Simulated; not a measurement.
An input for the program (WO3 (P4/nmm)):

```yaml
crystal:
  lattice:
    - [5.3031, 0.0, 0.0]
    - [0.0, 5.3031, 0.0]
    - [0.0, 0.0, 3.9348]
  atoms:
    - { symbol: W, position: [0.5, 0.0, 0.9353061385] }
    - { symbol: W, position: [0.0, 0.5, 0.0646938615] }
    - { symbol: O, position: [0.25, 0.75, 0.0] }
    - { symbol: O, position: [0.75, 0.75, 0.0] }
    - { symbol: O, position: [0.75, 0.25, 0.0] }
    - { symbol: O, position: [0.25, 0.25, 0.0] }
    - { symbol: O, position: [0.5, 0.0, 0.4904064853] }
    - { symbol: O, position: [0.0, 0.5, 0.5095935147] }
kpoints:
  mp_grid: { grid: [4, 4, 6] }
hamiltonian:
  xc: lda
  pseudopotentials: { kind: paw, source: dft }
scf:
  occupations: { method: fixed }
gw:
  n_empty_bands: 1861
  ecut_chi: 380
  qp_bands: [v2, c2]
  qp_kpoints: band_edges
  screening: { model: contour_deformation }
```

The database entry behind the starting cell lists a temperature of 1200 K, so it need not match the best structure at ambient conditions.

```sh
dft run input.yaml --threads 4 --pin off --max-ram 138240MiB --backend cuda --events-out ev --progress --plain --runs-dir out --devices 1 --max-vram 26GiB
```

Question: How long will it take on 1 × NVIDIA H100 80GB HBM3 (shared by 3 runs) with 4 threads of AMD EPYC 7R13 (Zen 3), shared host, and how much memory?

It took 11 min; on shared hardware allow 5.6 min to 22 min. Peak host memory was 23 GiB. The sizes that set the cost: 7099 plane waves a state, 24 irreducible k points, 1907 bands summed, 1881 plane waves in the screening and 11 SCF cycles.

The screening grows as filled bands × empty bands × pairs of k points, times the square of the screening basis for the matrix.

[Paths, hosts, dates, memory and timing lines, banners, echoed tables and standing remarks are left out of the program output.]

[Logs are printed without paths, hosts, clocks, repeated set-up lines and the standing remarks that a program may print on its own settings, such as how far it seeks lower states.]

[Runs of the session that timed out or met a known fault of the program may be left out.]

[Cells called generated may have been cut or substituted from an entry of the Crystallography Open Database or the Materials Project.]

[Hosts, paths, dates, database ids (printed as entryN), source tags and the programs' standing remarks are cut or masked in the printed files.]
